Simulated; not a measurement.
# Sensitivity of the G0W0 gap of AlN (P6_3mc)

A base run on AlN (P6_3mc), then changed inputs.

Main program and level: unnamed code; G0W0 on PBE, plane waves, PAW; PAW set soft_1.

The database entry behind the starting cell differs from later determinations by our own check (inner coordinate u about 0.002 short), so it need not match the best structure at ambient conditions.

### 1. The structure

It takes space group P6_3mc (No. 186, hexagonal). Conventional cell: a = 3.113 Å, b = 3.113 Å, c = 4.981 Å, α = 90.00°, β = 90.00°, γ = 120.00°. Nearest to Al lie 4 N at 1.89 Å. Nearest to N lie 4 Al at 1.89 Å. Farther neighbours and most contacts between anions are not listed.

Structure file:

```cif
data_structure
_symmetry_space_group_name_H-M 'P 1'
_symmetry_Int_Tables_number 1
_cell_length_a 3.1130
_cell_length_b 3.1130
_cell_length_c 4.9810
_cell_angle_alpha 90.000
_cell_angle_beta 90.000
_cell_angle_gamma 120.000
_cell_volume 41.80
loop_
_atom_site_label
_atom_site_type_symbol
_atom_site_fract_x
_atom_site_fract_y
_atom_site_fract_z
_atom_site_occupancy
Al1 Al 0.33333 0.66667 0.00000 1
Al2 Al 0.66667 0.33333 0.50000 1
N3 N 0.33333 0.66667 0.38000 1
N4 N 0.66667 0.33333 0.88000 1
```

The cell and positions come from the Crystallography Open Database and are kept as given unless a step says otherwise.

### 2. The base run: 6×6×4 mesh, 94 empty bands, screening to 100 eV, PAW set soft_1 files

Now the one-shot GW correction: screening in the RPA, then the self-energy of the levels asked for. This step takes PAW set soft_1 files.

Contents of input.yaml:

```yaml
crystal:
  lattice:
    - [3.113, 0.0, 0.0]
    - [-1.5565, 2.695937082, 0.0]
    - [0.0, 0.0, 4.981]
  atoms:
    - { symbol: Al, position: [0.3333333333, 0.6666666667, 0.0] }
    - { symbol: Al, position: [0.6666666667, 0.3333333333, 0.5] }
    - { symbol: "N", position: [0.3333333333, 0.6666666667, 0.38] }
    - { symbol: "N", position: [0.6666666667, 0.3333333333, 0.88] }
kpoints:
  mp_grid: { grid: [6, 6, 4] }
hamiltonian:
  xc: pbe
  pseudopotentials: { kind: paw, paw: { folder: soft_1 } }
scf:
  occupations: { method: fixed }
gw:
  n_empty_bands: 94
  ecut_chi: 100
  qp_bands: [v2, c2]
  qp_kpoints: band_edges
  screening: { model: contour_deformation }
```

Run with:

```bash
$ dft run input.yaml --threads 3 --pin off --max-ram 92160MiB --backend cuda --events-out ev --progress --plain --runs-dir out --devices 1 --max-vram 13GiB
```

Numbers of over 12 decimals in the logs are rounded to 6 here.

Log:

```text
GPUs: using 1 of 1 available (devices: 1).
Engine: dft, x86_64-unknown-linux-gnu
Pseudopotentials: kind: paw
Pseudopotential: Al, paw, valence charge 3, recommended cutoff 420 eV (normal), soft_1/Al.paw
Pseudopotential: N, paw, valence charge 5, recommended cutoff 420 eV (normal), soft_1/N.paw
Functional definition: PBE
  parameter kappa = 0.804
  parameter beta = 0.066725
  exchange = pbe_x(kappa = kappa, mu = beta*pi^2/3)
  correlation = pbe_c(beta = beta)
device memory: the entry about to start is reckoned to put 0.5 GiB on a device that reports 37.4 GiB free (of which the cap on the GPU budget leaves the run 13.0 GiB)
GPU FFT provider: cuFFT
GPU libraries: cuBLAS 13.8.2, cuFFT 12.4.0, cuSOLVER 12.3.4
Crystal: 4 atoms, lattice volume = 41.803 Å³
Basis set: ecut = 420 eV, 809 PW (Γ)
Bands: 12, of which v1, the nominal top of the filled ones, is band 8 counted from 1 (7 counted from 0)
Symmetry: 12 space group operations
Space group: P63mc (ITA 186), of the structure as read, at distance tolerance 3.5e-5 Å
k-points: 21 of 144 (time reversal used)
Non-local potential: Al, projectors of the file, l = 0: 2, l = 1: 2, l = 2: 1
Non-local potential: N, projectors of the file, l = 0: 2, l = 1: 2, l = 2: 1
PAW form: soft (Blöchl's): semilocal exchange-correlation on the pseudo side does not see the compensation charge
PAW one-centre angular grid: Al, 110 points (default); XC on 64 Gauss nodes
PAW one-centre angular grid: N, 110 points (default); XC on 64 Gauss nodes
Initial density: superposition of atomic densities (chi_scale 0.1, normalization cell, long waves kept (reshape's long-wave potential 0.00 eV rms))
Initial wavefunctions: pseudopotential atomic-orbital guess
GPU buffer pool allocated for 20736 grid points (all kernels)
GPU transforms: local potential and band sums: pruned to the plane-wave sphere, on 24×24×36
Functional: x = pbe(κ = 0.804, μ = 0.219515), c = pbe(β = 0.066725)
SCF iter   1: F=—  HF=-1851.407366 eV  |F-HF|=—  |Δ(HF+E_count)|=         —  Δρ=1.39e-1  dr2=9.84e0  ethr=3.10e-3  ⟨swp⟩=4.8  Hψ=1366  notcnv=0  defer=10
preconditioner: auto → none  [insulator: Δε(μ)=5.473 eV  Ē_g=14.253 eV  n_scr=2 (ndim 8)  ℏωp=23.0 eV  f_vac=0.000  ε∞_Penn≈3.6]
SCF iter   2: F=—  HF=-1848.928367 eV  |F-HF|=—  |Δ(HF+E_count)|=    2.48e0  Δρ=7.66e-2  dr2=1.45e0  ethr=3.10e-3  ⟨swp⟩=3.0  Hψ=755  notcnv=0  defer=37
SCF iter   3: F=—  HF=-1848.520590 eV  |F-HF|=—  |Δ(HF+E_count)|=   4.08e-1  Δρ=2.33e-2  dr2=1.15e-1  ethr=3.10e-3  ⟨swp⟩=2.3  Hψ=614  notcnv=0  defer=38
SCF iter   4: F=—  HF=-1848.508347 eV  |F-HF|=—  |Δ(HF+E_count)|=   1.22e-2  Δρ=1.38e-3  dr2=3.99e-4  ethr=7.19e-4  ⟨swp⟩=2.0  Hψ=294  notcnv=0  defer=42
[...]
E_nonlocal   = 89.108486
  E_hartree    = 155.484674
  E_xc         = -198.151116
  E_vxc        = -214.040176  (∫ρ·V_xc dr)
  E_paw        = -1195.749342  (= ΣΔE_a)
  E_vpaw       = -48.209650  (= ΣTr[D̂ρ^β])
  E_aug_tail   = 0.001782  (compensation charges beyond the density's cutoff)
  E_ewald      = -591.663270
  E_smearing   = -0.000000  (= −TS)
  E_closure    = 0.000000  (closes the sum)
  Σ components = -1848.508205   (vs F -1848.508205, Δ=0.00e0)
--- Band table (eV; the first three rows and the last of 21) ---
  k-point 0: bands = [... 4 lower, 6.2847, 6.9331, 6.9331, 7.1126, 11.3260, 13.7812, 17.7273, 18.2821]
  k-point 1: bands = [... 4 lower, 6.3749, 6.3749, 6.8333, 6.8333, 12.2816, 13.8987, 17.3977, 18.2493]
  k-point 2: bands = [... 4 lower, 6.5992, 6.5992, 6.5992, 6.5992, 13.5800, 13.5800, 17.4644, 17.4644]
  k-point 20: bands = [... 4 lower, 3.2960, 3.2960, 6.3358, 6.3358, 14.5445, 14.5445, 14.9799, 14.9799]
--- G₀W₀: contour deformation, 6 samples at zero and on the imaginary axis and 2 off it, 144 q-points, 94 empty bands' worth ---
  eigenvalues of the whole cell's RPA ε∞ on this k-mesh (on a slab, of 1 + 4πα/V) = 4.2302, 4.2302, 4.3820; static W/v taken at q = 0 is 0.233998
  bands read: the sum over 102 bands ends inside a degenerate multiplet in 2 slots, whose members it reads at an even weight; the widest, k=0: bands 102 to 103 (counted from 1) at 1/2 each
  gw.qp_kpoints: band_edges: 15 of 21 stored k-points solved, in 1 pass; an edge of the gap read off the rows below is read off those points alone
    valence top: of the k-points left out ik 13 came nearest to being solved in a further pass, in band 8 (counted from 1, as in the quasiparticle table): it holds the edge there only if its correction is more favourable than any solved in that band by at least 0.533 eV; those differ by 0.310 eV
    conduction bottom: of the k-points left out ik 16 came nearest to being solved in a further pass, in band 9 (counted from 1, as in the quasiparticle table): it holds the edge there only if its correction is more favourable than any solved in that band by at least 1.281 eV; those differ by 0.500 eV
    ik  band        ε_KS         Σx   Σc(E_QP)       V_xc       Z   E_QP_lin       E_QP  E_QP is
     0     7      6.9331   -21.7172     3.3367   -17.6723  0.7845     6.2204     6.2249  root
     0     8      7.1126   -21.7778     3.2893   -17.8132  0.7846     6.4332     6.4373  root
     0     9     11.3260    -9.8000    -3.8038   -14.4586  0.8187    12.1856    12.1808  root
     0    10     13.7812    -7.9362    -4.3423   -13.2051  0.8241    14.7145    14.7078  root
     1     7      6.8333   -21.7205     3.3677   -17.6285  0.7840     6.1042     6.1090  root
     1     8      6.8333   -21.7205     3.3677   -17.6285  0.7840     6.1042     6.1090  root
     1     9     12.2816   -10.1396    -3.8648   -14.9413  0.8124    13.2248    13.2185  root
     1    10     13.8987    -8.2310    -4.3634   -13.5497  0.8200    14.8613    14.8540  root
[...]
20     7      6.3358   -21.7364     3.4741   -17.4712  0.7813     5.5385     5.5447  root
    20     8      6.3358   -21.7364     3.4741   -17.4712  0.7813     5.5385     5.5447  root
    20     9     14.5445    -6.8458    -4.4833   -12.2056  0.8062    15.4287    15.4211  root
    20    10     14.5445    -6.8458    -4.4833   -12.2056  0.8062    15.4287    15.4211  root
[key lines of the parts left out:]
SCF converged after 7 iterations
Free energy (F): -1848.508205 eV
Fermi energy:    7.112566 eV
```

The job ended after 14 s (1 × NVIDIA H100 80GB HBM3 (shared by 6 runs) with 3 threads of AMD EPYC 7R13 (Zen 3), shared host; peak memory 1 GiB; 9.8 s of CPU time).

Numbers from this step:

```yaml
bands_summed: 102
rpa_eps_infinity_on_this_mesh_eigenvalues: 4.230, 4.230, 4.382
plane_waves_in_the_screening_matrix: 99
q_points_in_the_mesh: 144
g0w0_gap_on_the_mesh: 5.744 eV
k_of_the_valence_top: 0, 0, 0
k_of_the_conduction_bottom: 0, 0, 0
starting_gap_on_the_mesh: 4.213 eV
z_at_the_valence_top: 0.7846
z_at_the_conduction_bottom: 0.8187
least_direct_g0w0_gap_on_the_computed_points: 5.744 eV
```

The gap on the mesh goes from 4.21 eV to 5.74 eV, a correction of +1.53 eV. Between the two edge states, bare exchange in place of the xc potential would open the gap by 8.62 eV, and correlation takes back 7.09 eV.

### 3. Variant: potentials

Other atomic data (norm-conserving) test the pseudisation: the cutoff goes from 420 to 1240 eV, with the same valence electrons.

This step: G0W0 on PBE, plane waves, norm-conserving pseudopotentials.

input.yaml: that of step 2 with these lines changed.

```diff
@@ -14,3 +14,3 @@
   xc: pbe
-  pseudopotentials: { kind: paw, paw: { folder: soft_1 } }
+  pseudopotentials: { kind: nc }
 scf:
```

Log:

```text
GPUs: using 1 of 1 available (devices: 1).
[...]
GPU FFT provider: cuFFT
GPU libraries: cuBLAS 13.8.2, cuFFT 12.4.0, cuSOLVER 12.3.4
Crystal: 4 atoms, lattice volume = 41.803 Å³
Basis set: ecut = 1240 eV, 4127 PW (Γ)
Bands: 12, of which v1, the nominal top of the filled ones, is band 8 counted from 1 (7 counted from 0)
[... 1 set-up line as in the run before ...]
[...]
k-points: 21 of 144 (time reversal used)
[...]
GPU buffer pool allocated for 77760 grid points (all kernels)
[...]
SCF iter   1: F=—  HF=-932.054432 eV  |F-HF|=—  |Δ(HF+E_count)|=         —  Δρ=1.46e-1  dr2=1.03e1  ethr=3.10e-3  ⟨swp⟩=4.8  Hψ=1445  notcnv=0  defer=40
[...]
SCF iter   6: F=-929.124263 eV  HF=-929.124263 eV  |F-HF|=3.08e-9  |Δ(HF+E_count)|=   3.83e-6  Δρ=1.14e-5  dr2=3.53e-8  ethr=6.25e-10  ⟨swp⟩=5.1  Hψ=1667  notcnv=0
SCF 1 converged in 6 iterations: F = -929.124263 eV  dr2 = 3.53e-8
[...]
0     7      6.9195   -21.7149     3.3330   -17.6853  0.7844     6.2185     6.2229  root
     0     8      7.0993   -21.7768     3.2866   -17.8259  0.7845     6.4311     6.4350  root
     0     9     11.3135    -9.7787    -3.8016   -14.4361  0.8186    12.1741    12.1692  root
     0    10     13.7466    -7.9221    -4.3401   -13.2043  0.8241    14.6956    14.6887  root
     1     7      6.8191   -21.7180     3.3641   -17.6409  0.7839     6.1015     6.1062  root
     1     8      6.8191   -21.7180     3.3641   -17.6409  0.7839     6.1015     6.1062  root
     1     9     12.2675   -10.1231    -3.8631   -14.9236  0.8124    13.2112    13.2049  root
     1    10     13.8667    -8.2180    -4.3606   -13.5442  0.8201    14.8399    14.8323  root
[...]
20     7      6.3163   -21.7325     3.4738   -17.4755  0.7813     5.5270     5.5331  root
    20     8      6.3163   -21.7325     3.4738   -17.4755  0.7813     5.5270     5.5331  root
    20     9     14.5312    -6.8435    -4.4944   -12.2354  0.8060    15.4367    15.4287  root
    20    10     14.5312    -6.8435    -4.4944   -12.2354  0.8060    15.4367    15.4287  root
[key lines of the parts left out:]
SCF converged after 6 iterations
Free energy (F): -929.124263 eV
Fermi energy:    7.099311 eV
```

The job ended after 23 s (1 × NVIDIA H100 80GB HBM3 (shared by 6 runs) with 3 threads; peak memory 1.2 GiB).

The G0W0 gap on the mesh is 5.734 eV.

Against the base:

| setting | base | variant |
| --- | --- | --- |
| files | PAW set soft_1 | norm-conserving |

| quantity | variant | base |
| --- | --- | --- |
| starting gap on the mesh | 4.214 | 4.213 |
| G0W0 gap on the mesh | 5.734 | 5.744 |
| least direct G0W0 gap on the computed points | 5.734 | 5.744 |
| Z at the valence top | 0.785 | 0.785 |
| Z at the conduction bottom | 0.819 | 0.819 |

### 4. Variant: potentials

This step: G0W0 on PBE, plane waves, PAW.

input.yaml: that of step 3 with these lines changed.

```diff
@@ -14,3 +14,3 @@
   xc: pbe
-  pseudopotentials: { kind: nc }
+  pseudopotentials: { kind: paw, source: dft }
 scf:
```

Log:

```text
GPUs: using 1 of 1 available (devices: 1).
[...]
GPU FFT provider: cuFFT
GPU libraries: cuBLAS 13.8.2, cuFFT 12.4.0, cuSOLVER 12.3.4
Crystal: 4 atoms, lattice volume = 41.803 Å³
Basis set: ecut = 900 eV, 2587 PW (Γ)
Bands: 20, of which v1, the nominal top of the filled ones, is band 16 counted from 1 (15 counted from 0)
[... 1 set-up line as in the run before ...]
[...]
k-points: 21 of 144 (time reversal used)
[...]
GPU buffer pool allocated for 51200 grid points (all kernels)
[...]
SCF iter   1: F=—  HF=-5637.380532 eV  |F-HF|=—  |Δ(HF+E_count)|=         —  Δρ=1.21e-1  dr2=6.66e0  ethr=3.10e-3  ⟨swp⟩=5.1  Hψ=1956  notcnv=0  defer=40
[...]
SCF iter   7: F=-5635.650730 eV  HF=-5635.650730 eV  |F-HF|=5.19e-8  |Δ(HF+E_count)|=   6.38e-7  Δρ=1.48e-5  dr2=7.35e-8  ethr=3.13e-10  ⟨swp⟩=7.0  Hψ=2291  notcnv=0
SCF 1 converged in 7 iterations: F = -5635.650730 eV  dr2 = 7.35e-8
[...]
0    15      8.5679   -21.7248     3.3301   -17.6925  0.7862     7.8612     7.8656  root
     0    16      8.7466   -21.7864     3.2829   -17.8336  0.7863     8.0728     8.0767  root
     0    17     12.9675    -9.7655    -3.8440   -14.4177  0.8203    13.7799    13.7757  root
     0    18     15.4100    -7.8902    -4.4159   -13.1710  0.8258    16.2806    16.2749  root
     1    15      8.4676   -21.7300     3.3610   -17.6501  0.7857     7.7441     7.7488  root
     1    16      8.4676   -21.7300     3.3610   -17.6501  0.7857     7.7441     7.7488  root
     1    17     13.9206   -10.1106    -3.9005   -14.9075  0.8141    14.8226    14.8169  root
     1    18     15.5280    -8.1911    -4.4275   -13.5160  0.8218    16.4317    16.4254  root
[...]
20    15      7.9655   -21.7610     3.4689   -17.5013  0.7831     7.1687     7.1748  root
    20    16      7.9655   -21.7610     3.4689   -17.5013  0.7831     7.1687     7.1748  root
    20    17     16.1829    -6.8415    -4.5246   -12.2269  0.8078    17.0510    17.0437  root
    20    18     16.1829    -6.8415    -4.5246   -12.2269  0.8078    17.0510    17.0437  root
[key lines of the parts left out:]
SCF converged after 7 iterations
Free energy (F): -5635.650730 eV
Fermi energy:    8.746617 eV
```

It took 22 s on 1 × NVIDIA H100 80GB HBM3 (shared by 6 runs) with 3 threads; peak memory 1.2 GiB; 32 s of CPU time.

The G0W0 gap on the mesh is 5.699 eV.

Against the base:

| setting | base | variant |
| --- | --- | --- |
| files | PAW set soft_1 | hard PAW |

| quantity | variant | base |
| --- | --- | --- |
| starting gap on the mesh | 4.221 | 4.213 |
| G0W0 gap on the mesh | 5.699 | 5.744 |
| least direct G0W0 gap on the computed points | 5.699 | 5.744 |
| Z at the valence top | 0.786 | 0.785 |
| Z at the conduction bottom | 0.820 | 0.819 |

### 5. Variant: frequency model

A plasmon pole stands in for the full frequency dependence of the screening; this run shows what that costs in accuracy.

This step: G0W0 on PBE, plane waves, PAW; PAW set soft_1.

input.yaml: that of step 4 with these lines changed.

```diff
@@ -14,3 +14,3 @@
   xc: pbe
-  pseudopotentials: { kind: paw, source: dft }
+  pseudopotentials: { kind: paw, paw: { folder: soft_1 } }
 scf:
@@ -22,2 +22,2 @@
   qp_kpoints: band_edges
-  screening: { model: contour_deformation }
+  screening: { model: godby_needs }
```

Log:

```text
GPUs: using 1 of 1 available (devices: 1).
[...]
GPU FFT provider: cuFFT
GPU libraries: cuBLAS 13.8.2, cuFFT 12.4.0, cuSOLVER 12.3.4
Crystal: 4 atoms, lattice volume = 41.803 Å³
Basis set: ecut = 420 eV, 809 PW (Γ)
Bands: 12, of which v1, the nominal top of the filled ones, is band 8 counted from 1 (7 counted from 0)
[... 1 set-up line as in the run before ...]
[...]
k-points: 21 of 144 (time reversal used)
[...]
GPU buffer pool allocated for 20736 grid points (all kernels)
[...]
SCF iter   1: F=—  HF=-1851.407366 eV  |F-HF|=—  |Δ(HF+E_count)|=         —  Δρ=1.39e-1  dr2=9.84e0  ethr=3.10e-3  ⟨swp⟩=4.8  Hψ=1366  notcnv=0  defer=10
[...]
SCF iter   7: F=-1848.508205 eV  HF=-1848.508205 eV  |F-HF|=1.96e-9  |Δ(HF+E_count)|=   7.05e-8  Δρ=2.65e-6  dr2=1.58e-9  ethr=6.25e-10  ⟨swp⟩=4.1  Hψ=1133  notcnv=0
SCF 1 converged in 7 iterations: F = -1848.508205 eV  dr2 = 1.58e-9
[...]
0     7      6.9331   -21.7172     3.3862   -17.6723  0.7924     6.2718     6.2744  root
     0     8      7.1126   -21.7778     3.3404   -17.8132  0.7923     6.4860     6.4883  root
     0     9     11.3260    -9.8000    -3.7898   -14.4586  0.8229    12.1984    12.1948  root
     0    10     13.7812    -7.9362    -4.3254   -13.2051  0.8293    14.7291    14.7247  root
     1     7      6.8333   -21.7205     3.4161   -17.6285  0.7921     6.1546     6.1574  root
     1     8      6.8333   -21.7205     3.4161   -17.6285  0.7921     6.1546     6.1574  root
     1     9     12.2816   -10.1396    -3.8423   -14.9413  0.8177    13.2455    13.2409  root
     1    10     13.8987    -8.2310    -4.3437   -13.5497  0.8259    14.8788    14.8736  root
[...]
20     7      6.3358   -21.7364     3.5173   -17.4712  0.7907     5.5843     5.5879  root
    20     8      6.3358   -21.7364     3.5173   -17.4712  0.7907     5.5843     5.5879  root
    20     9     14.5445    -6.8458    -4.4392   -12.2056  0.8172    15.4706    15.4652  root
    20    10     14.5445    -6.8458    -4.4392   -12.2056  0.8172    15.4706    15.4652  root
[key lines of the parts left out:]
SCF converged after 7 iterations
Free energy (F): -1848.508205 eV
Fermi energy:    7.112566 eV
```

It took 16 s on 1 × NVIDIA H100 80GB HBM3 (shared by 6 runs) with 3 threads; peak memory 1.1 GiB; 21 s of CPU time.

The G0W0 gap on the mesh is 5.706 eV.

Against the base:

| setting | base | variant |
| --- | --- | --- |
| frequency model | contour deformation | plasmon pole |

| quantity | variant | base |
| --- | --- | --- |
| starting gap on the mesh | 4.213 | 4.213 |
| G0W0 gap on the mesh | 5.706 | 5.744 |
| least direct G0W0 gap on the computed points | 5.706 | 5.744 |
| Z at the valence top | 0.792 | 0.785 |
| Z at the conduction bottom | 0.823 | 0.819 |

### 6. Summary of results

| Item | Value |
| --- | --- |
| base | 5.74 eV, 14 s |
| potentials | 5.73 eV, 23 s |
| potentials | 5.70 eV, 22 s |
| frequency model | 5.71 eV, 16 s |

In words: Potentials: the gap moves by −0.01 eV (the plane-wave cutoff goes from 420 to 1240 eV). Potentials: the gap moves by −0.04 eV (the plane-wave cutoff goes from 420 to 900 eV). Frequency model: the gap moves by −0.04 eV. All runs here use a coarse mesh and modest cutoffs; they test settings and are not final values.

[Paths, hosts, dates, memory and timing lines, banners, echoed tables and standing remarks are left out of the program output.]

[Logs are printed without paths, hosts, clocks, repeated set-up lines and the standing remarks that a program may print on its own settings, such as how far it seeks lower states.]

[Runs of the session that timed out or met a known fault of the program may be left out.]

[Cells called generated may have been cut or substituted from an entry of the Crystallography Open Database or the Materials Project.]

[Hosts, paths, dates, database ids (printed as entryN), source tags and the programs' standing remarks are cut or masked in the printed files.]
